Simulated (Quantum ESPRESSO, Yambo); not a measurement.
# SnSe (Pnma): G0W0 with Yambo, start to end, part 2 of 3

How does a plane-wave GW calculation on SnSe (Pnma) run from the first input to the gap?

Quantum ESPRESSO 7.5 and Yambo 5.3.0; PBE and many-body steps on it, plane waves. Known limits of the many-body steps: not at the basis limit; no spin-orbit coupling; coarse k mesh.

So far. Step 2 (Ground state): The gap is indirect, with the least direct gap 0.17 eV higher.

The database entry behind the starting cell differs from later determinations by our own check (an axis about 0.9 % long against later determinations), so it need not match the best structure at ambient conditions.

## (3) Bands along the symmetry lines

Level of this step: DFT, PBE, plane waves, norm-conserving pseudopotentials (Quantum ESPRESSO).

The cheap functional maps the bands first; the places of the edges decide which points the dearer methods must see.

Input file pw.in:

```
&control
  calculation = 'bands'
  prefix = 'x'
  outdir = 'o'
  pseudo_dir = 'pseudo'
/
&system
  ibrav = 0
  nat = 8
  ntyp = 2
  ecutwfc = 104.0
  nbnd = 98
  force_symmorphic = .true.
/
&electrons
  conv_thr = 1e-9
  electron_maxstep = 80
  diago_full_acc = .true.
  diago_thr_init = 5e-6
/
ATOMIC_SPECIES
  Sn 118.71 Sn.upf
  Se 78.971 Se.upf
CELL_PARAMETERS angstrom
  11.4200000000 0.0000000000 0.0000000000
  0.0000000000 4.1900000000 0.0000000000
  0.0000000000 0.0000000000 4.4600000000
ATOMIC_POSITIONS crystal
  Sn 0.1230000000 0.2500000000 0.0910000000
  Sn 0.3770000000 0.7500000000 0.5910000000
  Sn 0.6230000000 0.2500000000 0.4090000000
  Sn 0.8770000000 0.7500000000 0.9090000000
  Se 0.3570000000 0.2500000000 0.0160000000
  Se 0.1430000000 0.7500000000 0.5160000000
  Se 0.8570000000 0.2500000000 0.4840000000
  Se 0.6430000000 0.7500000000 0.9840000000
K_POINTS crystal
  100
  0.00000000 0.00000000 0.00000000 1
  0.06250000 0.00000000 0.00000000 1
  0.12500000 0.00000000 0.00000000 1
  0.18750000 0.00000000 0.00000000 1
  0.25000000 0.00000000 0.00000000 1
  0.31250000 0.00000000 0.00000000 1
  0.37500000 0.00000000 0.00000000 1
  0.43750000 0.00000000 0.00000000 1
  0.50000000 0.00000000 0.00000000 1
  0.50000000 0.06250000 0.00000000 1
  0.50000000 0.12500000 0.00000000 1
  0.50000000 0.18750000 0.00000000 1
  0.50000000 0.25000000 0.00000000 1
  0.50000000 0.31250000 0.00000000 1
  0.50000000 0.37500000 0.00000000 1
  0.50000000 0.43750000 0.00000000 1
  0.50000000 0.50000000 0.00000000 1
  0.43750000 0.50000000 0.00000000 1
  0.37500000 0.50000000 0.00000000 1
  0.31250000 0.50000000 0.00000000 1
  0.25000000 0.50000000 0.00000000 1
  0.18750000 0.50000000 0.00000000 1
  0.12500000 0.50000000 0.00000000 1
  0.06250000 0.50000000 0.00000000 1
  0.00000000 0.50000000 0.00000000 1
  0.00000000 0.43750000 0.00000000 1
  0.00000000 0.37500000 0.00000000 1
  0.00000000 0.31250000 0.00000000 1
  0.00000000 0.25000000 0.00000000 1
  0.00000000 0.18750000 0.00000000 1
  0.00000000 0.12500000 0.00000000 1
  0.00000000 0.06250000 0.00000000 1
  0.00000000 0.00000000 0.00000000 1
  0.00000000 0.00000000 0.06250000 1
  0.00000000 0.00000000 0.12500000 1
  0.00000000 0.00000000 0.18750000 1
  0.00000000 0.00000000 0.25000000 1
  0.00000000 0.00000000 0.31250000 1
  0.00000000 0.00000000 0.37500000 1
  0.00000000 0.00000000 0.43750000 1
  0.00000000 0.00000000 0.50000000 1
  0.06250000 0.00000000 0.50000000 1
  0.12500000 0.00000000 0.50000000 1
  0.18750000 0.00000000 0.50000000 1
  0.25000000 0.00000000 0.50000000 1
  0.31250000 0.00000000 0.50000000 1
  0.37500000 0.00000000 0.50000000 1
  0.43750000 0.00000000 0.50000000 1
  0.50000000 0.00000000 0.50000000 1
  0.50000000 0.06250000 0.50000000 1
  0.50000000 0.12500000 0.50000000 1
  0.50000000 0.18750000 0.50000000 1
  0.50000000 0.25000000 0.50000000 1
  0.50000000 0.31250000 0.50000000 1
  0.50000000 0.37500000 0.50000000 1
  0.50000000 0.43750000 0.50000000 1
  0.50000000 0.50000000 0.50000000 1
  0.43750000 0.50000000 0.50000000 1
  0.37500000 0.50000000 0.50000000 1
  0.31250000 0.50000000 0.50000000 1
  0.25000000 0.50000000 0.50000000 1
  0.18750000 0.50000000 0.50000000 1
  0.12500000 0.50000000 0.50000000 1
  0.06250000 0.50000000 0.50000000 1
  0.00000000 0.50000000 0.50000000 1
  0.00000000 0.43750000 0.50000000 1
  0.00000000 0.37500000 0.50000000 1
  0.00000000 0.31250000 0.50000000 1
  0.00000000 0.25000000 0.50000000 1
  0.00000000 0.18750000 0.50000000 1
  0.00000000 0.12500000 0.50000000 1
  0.00000000 0.06250000 0.50000000 1
  0.00000000 0.00000000 0.50000000 1
  0.50000000 0.00000000 0.00000000 1
  0.50000000 0.00000000 0.06250000 1
  0.50000000 0.00000000 0.12500000 1
  0.50000000 0.00000000 0.18750000 1
  0.50000000 0.00000000 0.25000000 1
  0.50000000 0.00000000 0.31250000 1
  0.50000000 0.00000000 0.37500000 1
  0.50000000 0.00000000 0.43750000 1
  0.50000000 0.00000000 0.50000000 1
  0.00000000 0.50000000 0.00000000 1
  0.00000000 0.50000000 0.06250000 1
  0.00000000 0.50000000 0.12500000 1
  0.00000000 0.50000000 0.18750000 1
  0.00000000 0.50000000 0.25000000 1
  0.00000000 0.50000000 0.31250000 1
  0.00000000 0.50000000 0.37500000 1
  0.00000000 0.50000000 0.43750000 1
  0.00000000 0.50000000 0.50000000 1
  0.50000000 0.50000000 0.00000000 1
  0.50000000 0.50000000 0.06250000 1
  0.50000000 0.50000000 0.12500000 1
  0.50000000 0.50000000 0.18750000 1
  0.50000000 0.50000000 0.25000000 1
  0.50000000 0.50000000 0.31250000 1
  0.50000000 0.50000000 0.37500000 1
  0.50000000 0.50000000 0.43750000 1
  0.50000000 0.50000000 0.50000000 1
```

Run with:

```console
> OMP_NUM_THREADS=1 mpirun -n 8 pw.x -nk 8 -in pw.in > pw.out
```

What it wrote:

```text
[banner, memory and clock lines left out]
Program PWSCF v.7.5 starts

     Atomic positions and unit cell read from directory:
     o/x.save/

     Message from routine setup:
     using ibrav=0 with symmetry is DISCOURAGED, use correct ibrav instead

     G-vector sticks info

     bravais-lattice index     =            0
     lattice parameter (alat)  =      21.5807  a.u.
     unit-cell volume          =    1440.1628 (a.u.)^3
     number of atoms/cell      =            8
     number of atomic types    =            2
     number of electrons       =       184.00
     number of Kohn-Sham states=           98
     kinetic-energy cutoff     =     104.0000  Ry
     charge density cutoff     =     416.0000  Ry
     Exchange-correlation= PBE
                           (   1   4   3   4   0   0   0)

     celldm(1)=  21.580672  celldm(2)=   0.000000  celldm(3)=   0.000000
     celldm(4)=   0.000000  celldm(5)=   0.000000  celldm(6)=   0.000000

     crystal axes: (cart. coord. in units of alat)
               a(1) = (   1.000000   0.000000   0.000000 )
               a(2) = (   0.000000   0.366900   0.000000 )
               a(3) = (   0.000000   0.000000   0.390543 )

     reciprocal axes: (cart. coord. in units 2 pi/alat)
               b(1) = (  1.000000  0.000000  0.000000 )
               b(2) = (  0.000000  2.725537  0.000000 )
               b(3) = (  0.000000  0.000000  2.560538 )
     Pseudo is Norm-conserving + core correction, Zval = 22.0
     Generated using ONCVPSP code by D. R. Hamann
     Using radial grid of 1628 points,  6 beta functions with:
     Pseudo is Norm-conserving + core correction, Zval = 24.0
     Generated using ONCVPSP code by D. R. Hamann
     Using radial grid of 1214 points,  6 beta functions with:
     Sn               22.00   118.71000     Sn( 1.00)
     Se               24.00    78.97100     Se( 1.00)

      2 Sym. Ops., with inversion, found

   Cartesian axes

     site n.     atom                  positions (alat units)
         1        Sn     tau(   1) = (   0.1230000   0.0917250   0.0355394  )
         2        Sn     tau(   2) = (   0.3770000   0.2751751   0.2308109  )
         3        Sn     tau(   3) = (   0.6230000   0.0917250   0.1597320  )
         4        Sn     tau(   4) = (   0.8770000   0.2751751   0.3550035  )
         5        Se     tau(   5) = (   0.3570000   0.0917250   0.0062487  )
         6        Se     tau(   6) = (   0.1430000   0.2751751   0.2015201  )
         7        Se     tau(   7) = (   0.8570000   0.0917250   0.1890228  )
         8        Se     tau(   8) = (   0.6430000   0.2751751   0.3842942  )

     number of k points=   100

     Number of k-points >= 100: set verbosity='high' to print them.

     Dense  grid:   206421 G-vectors     FFT dimensions: ( 144,  54,  60)

     The potential is recalculated from file :
     o/x.save/charge-density

     Starting wfcs are  104 randomized atomic wfcs

     Band Structure Calculation

     End of band structure calculation

     Number of k-points >= 100: set verbosity='high' to print the bands.

     XML data file, pseudopotentials, collected wavefunctions
```

Run time: 2.5 min. Hardware: 8 MPI ranks of Arm Neoverse V2, shared host; peak memory 2.9 GiB.

Numbers from this step:

* gap: 0.5968 eV
* k of the valence top: 0, 0, 0.375
* k of the conduction bottom: 0, 0.3125, 0
* least direct gap: 0.6726 eV

The gap is 0.597 eV, +0.056 eV from the run before at this level.

The electronic bands at the labelled points (eV, zero at the top of the highest filled band):

| point | band 89 | band 90 | band 91 | band 92 | band 93 | band 94 | band 95 | band 96 |
| --- | --- | --- | --- | --- | --- | --- | --- | --- |
| Γ | -1.51 | -1.16 | -0.74 | -0.52 | 0.83 | 3.00 | 3.09 | 3.11 |
| halfway | -1.73 | -1.58 | -0.69 | -0.53 | 1.62 | 2.79 | 2.89 | 3.30 |
| X | -1.79 | -1.79 | -0.59 | -0.59 | 2.69 | 2.69 | 2.87 | 2.87 |
| halfway | -1.53 | -1.53 | -0.47 | -0.47 | 1.62 | 1.62 | 2.44 | 2.44 |
| S | -0.98 | -0.98 | -0.98 | -0.98 | 1.44 | 1.44 | 1.44 | 1.44 |
| halfway | -1.05 | -1.05 | -0.81 | -0.81 | 1.12 | 1.12 | 1.54 | 1.54 |
| Y | -0.99 | -0.99 | -0.72 | -0.72 | 0.95 | 0.95 | 1.43 | 1.43 |
| halfway | -1.39 | -0.81 | -0.75 | -0.27 | 1.04 | 1.25 | 2.29 | 2.49 |
| Γ | -1.51 | -1.16 | -0.74 | -0.52 | 0.83 | 3.00 | 3.09 | 3.11 |
| halfway | -1.19 | -1.04 | -0.60 | -0.26 | 1.16 | 1.47 | 2.14 | 2.17 |
| Z | -0.74 | -0.74 | -0.27 | -0.27 | 1.30 | 1.30 | 1.62 | 1.62 |
| halfway | -0.60 | -0.60 | -0.24 | -0.24 | 1.22 | 1.22 | 1.66 | 1.66 |
| U | -0.51 | -0.51 | -0.25 | -0.25 | 1.30 | 1.30 | 1.64 | 1.64 |
| halfway | -1.72 | -1.72 | -1.10 | -1.10 | 2.50 | 2.50 | 3.08 | 3.08 |
| R | -1.49 | -1.49 | -1.49 | -1.49 | 2.66 | 2.66 | 2.66 | 2.66 |
| halfway | -1.91 | -1.91 | -1.40 | -1.40 | 2.72 | 2.72 | 2.96 | 2.96 |
| T | -2.21 | -2.21 | -1.48 | -1.48 | 2.90 | 2.90 | 3.16 | 3.16 |
| halfway | -1.46 | -1.46 | -0.91 | -0.91 | 1.63 | 1.63 | 3.00 | 3.00 |
| Z | -0.74 | -0.74 | -0.27 | -0.27 | 1.30 | 1.30 | 1.62 | 1.62 |
| jump to X | -1.79 | -1.79 | -0.59 | -0.59 | 2.69 | 2.69 | 2.87 | 2.87 |
| halfway | -1.22 | -1.22 | -0.61 | -0.61 | 1.99 | 1.99 | 2.48 | 2.48 |
| U | -0.51 | -0.51 | -0.25 | -0.25 | 1.30 | 1.30 | 1.64 | 1.64 |
| jump to Y | -0.99 | -0.99 | -0.72 | -0.72 | 0.95 | 0.95 | 1.43 | 1.43 |
| halfway | -1.96 | -1.96 | -0.92 | -0.92 | 1.46 | 1.46 | 2.87 | 2.87 |
| T | -2.21 | -2.21 | -1.48 | -1.48 | 2.90 | 2.90 | 3.16 | 3.16 |
| jump to S | -0.98 | -0.98 | -0.98 | -0.98 | 1.44 | 1.44 | 1.44 | 1.44 |

## (4) Empty states on the mesh, 1×4×4 mesh, 238 bands

The sums over transitions need many empty states on a uniform mesh; this step solves for them.

Input file pw.in:

```
&control
  calculation = 'nscf'
  prefix = 'x'
  outdir = 'o'
  pseudo_dir = 'pseudo'
/
&system
  ibrav = 0
  nat = 8
  ntyp = 2
  ecutwfc = 104.0
  nbnd = 238
  force_symmorphic = .true.
/
&electrons
  conv_thr = 1e-9
  electron_maxstep = 80
  diago_full_acc = .true.
  diago_thr_init = 5e-6
/
ATOMIC_SPECIES
  Sn 118.71 Sn.upf
  Se 78.971 Se.upf
CELL_PARAMETERS angstrom
  11.4200000000 0.0000000000 0.0000000000
  0.0000000000 4.1900000000 0.0000000000
  0.0000000000 0.0000000000 4.4600000000
ATOMIC_POSITIONS crystal
  Sn 0.1230000000 0.2500000000 0.0910000000
  Sn 0.3770000000 0.7500000000 0.5910000000
  Sn 0.6230000000 0.2500000000 0.4090000000
  Sn 0.8770000000 0.7500000000 0.9090000000
  Se 0.3570000000 0.2500000000 0.0160000000
  Se 0.1430000000 0.7500000000 0.5160000000
  Se 0.8570000000 0.2500000000 0.4840000000
  Se 0.6430000000 0.7500000000 0.9840000000
K_POINTS automatic
  1 4 4 0 0 0
```

Run with:

```console
> OMP_NUM_THREADS=1 mpirun -n 8 pw.x -nk 4 -in pw.in > pw.out
```

What it wrote:

```text
[banner, memory and clock lines left out]
Program PWSCF v.7.5 starts

     Atomic positions and unit cell read from directory:
     o/x.save/

     Message from routine setup:
     using ibrav=0 with symmetry is DISCOURAGED, use correct ibrav instead

     bravais-lattice index     =            0
     lattice parameter (alat)  =      21.5807  a.u.
     unit-cell volume          =    1440.1628 (a.u.)^3
     number of atoms/cell      =            8
     number of atomic types    =            2
     number of electrons       =       184.00
     number of Kohn-Sham states=          238
     kinetic-energy cutoff     =     104.0000  Ry
     charge density cutoff     =     416.0000  Ry
     Exchange-correlation= PBE
                           (   1   4   3   4   0   0   0)

     celldm(1)=  21.580672  celldm(2)=   0.000000  celldm(3)=   0.000000
     celldm(4)=   0.000000  celldm(5)=   0.000000  celldm(6)=   0.000000

     crystal axes: (cart. coord. in units of alat)
               a(1) = (   1.000000   0.000000   0.000000 )
               a(2) = (   0.000000   0.366900   0.000000 )
               a(3) = (   0.000000   0.000000   0.390543 )

     reciprocal axes: (cart. coord. in units 2 pi/alat)
               b(1) = (  1.000000  0.000000  0.000000 )
               b(2) = (  0.000000  2.725537  0.000000 )
               b(3) = (  0.000000  0.000000  2.560538 )
     Pseudo is Norm-conserving + core correction, Zval = 22.0
     Generated using ONCVPSP code by D. R. Hamann
     Using radial grid of 1628 points,  6 beta functions with:
     Pseudo is Norm-conserving + core correction, Zval = 24.0
     Generated using ONCVPSP code by D. R. Hamann
     Using radial grid of 1214 points,  6 beta functions with:
     Sn               22.00   118.71000     Sn( 1.00)
     Se               24.00    78.97100     Se( 1.00)

      2 Sym. Ops., with inversion, found

   Cartesian axes

     site n.     atom                  positions (alat units)
         1        Sn     tau(   1) = (   0.1230000   0.0917250   0.0355394  )
         2        Sn     tau(   2) = (   0.3770000   0.2751751   0.2308109  )
         3        Sn     tau(   3) = (   0.6230000   0.0917250   0.1597320  )
         4        Sn     tau(   4) = (   0.8770000   0.2751751   0.3550035  )
         5        Se     tau(   5) = (   0.3570000   0.0917250   0.0062487  )
         6        Se     tau(   6) = (   0.1430000   0.2751751   0.2015201  )
         7        Se     tau(   7) = (   0.8570000   0.0917250   0.1890228  )
         8        Se     tau(   8) = (   0.6430000   0.2751751   0.3842942  )

     number of k points=    10
                       cart. coord. in units 2pi/alat
        k(    1) = (   0.0000000   0.0000000   0.0000000), wk =   0.1250000
        k(    2) = (   0.0000000   0.0000000   0.6401345), wk =   0.2500000
        k(    3) = (   0.0000000   0.0000000  -1.2802691), wk =   0.1250000
[...]
k(    9) = (   0.0000000  -1.3627685  -1.2802691), wk =   0.1250000
        k(   10) = (   0.0000000   0.6813842  -0.6401345), wk =   0.2500000

     Dense  grid:   206421 G-vectors     FFT dimensions: ( 144,  54,  60)

     The potential is recalculated from file :
     o/x.save/charge-density

     Starting wfcs are  104 randomized atomic wfcs +  134 random wfcs

     Band Structure Calculation

     End of band structure calculation

          k = 0.0000 0.0000 0.0000 ( 25769 PWs)   bands (ev):

  -196.9955-196.9955-196.9955-196.9955-136.4861-136.4861-136.4861-136.4861
  -136.4810-136.4810-136.4810-136.4810-136.4588-136.4588-136.4588-136.4588
  -118.6154-118.6153-118.6153-118.6153 -74.4080 -74.4080 -74.4080 -74.4079
   -74.4072 -74.4072 -74.4070 -74.4070 -74.3592 -74.3592 -74.3589 -74.3589
   -36.6631 -36.6630 -36.6630 -36.6629 -36.6629 -36.6628 -36.6627 -36.6626
   -36.6439 -36.6438 -36.6438 -36.6437 -36.6365 -36.6364 -36.6364 -36.6363
[...]
[... 18 further rows ...]
[...]
47.2728  47.3692  47.3738  47.5343  47.6304  47.9793

          k = 0.0000 0.0000 0.6401 ( 25787 PWs)   bands (ev):

  -196.9955-196.9955-196.9955-196.9955-136.4861-136.4861-136.4861-136.4861
  -136.4810-136.4810-136.4810-136.4810-136.4588-136.4588-136.4588-136.4588
  -118.6154-118.6153-118.6153-118.6153 -74.4080 -74.4080 -74.4080 -74.4079
[...]
[... 18 further rows ...]
[...]
48.2018  48.4213  48.6123  48.6257  49.0578  49.0779

          k = 0.0000 0.0000-1.2803 ( 25792 PWs)   bands (ev):

  -196.9955-196.9955-196.9955-196.9955-136.4861-136.4861-136.4861-136.4861
  -136.4810-136.4810-136.4810-136.4810-136.4588-136.4588-136.4588-136.4588
  -118.6154-118.6153-118.6153-118.6153 -74.4080 -74.4080 -74.4080 -74.4080
[...]
-2.2559  -2.2559  -1.9659  -1.9659   2.7877   2.7877   4.0312   4.0312
     [... 18 further rows ...]
    47.4428  47.4428  47.8682  47.8682  47.9746  47.9746  48.1362  48.1362
    48.1868  48.1868  48.9201  48.9201  50.0877  50.0877

          k = 0.0000 0.6814 0.0000 ( 25802 PWs)   bands (ev):

     [... further k-points ...]

     highest occupied, lowest unoccupied level (ev):    10.4629   11.5609

     XML data file, pseudopotentials, collected wavefunctions
```

Elapsed: 1.8 min, on 8 MPI ranks; peak memory 2.7 GiB.

This step gave:

```yaml
gap: 1.098 eV
k_of_the_valence_top: 0, 0, 0.25
k_of_the_conduction_bottom: 0, 0, 0
least_direct_gap: 1.313 eV
k_points_computed: 10
lowest_point_of_the_top_converged_band_above_the_valence_top: 37.52 eV
```

On this mesh the gap is 1.098 eV. The earlier step found 0.541 eV, so this mesh misses an edge.

[end of part 2 of 3]

[Paths, hosts, dates, memory and timing lines, banners, echoed tables and standing remarks are left out of the program output.]

[Logs are printed without paths, hosts, clocks, repeated set-up lines and the standing remarks that a program may print on its own settings, such as how far it seeks lower states.]

[Runs of the session that timed out or met a known fault of the program may be left out.]

[Hosts, paths, dates, database ids (printed as entryN), source tags and the programs' standing remarks are cut or masked in the printed files.]
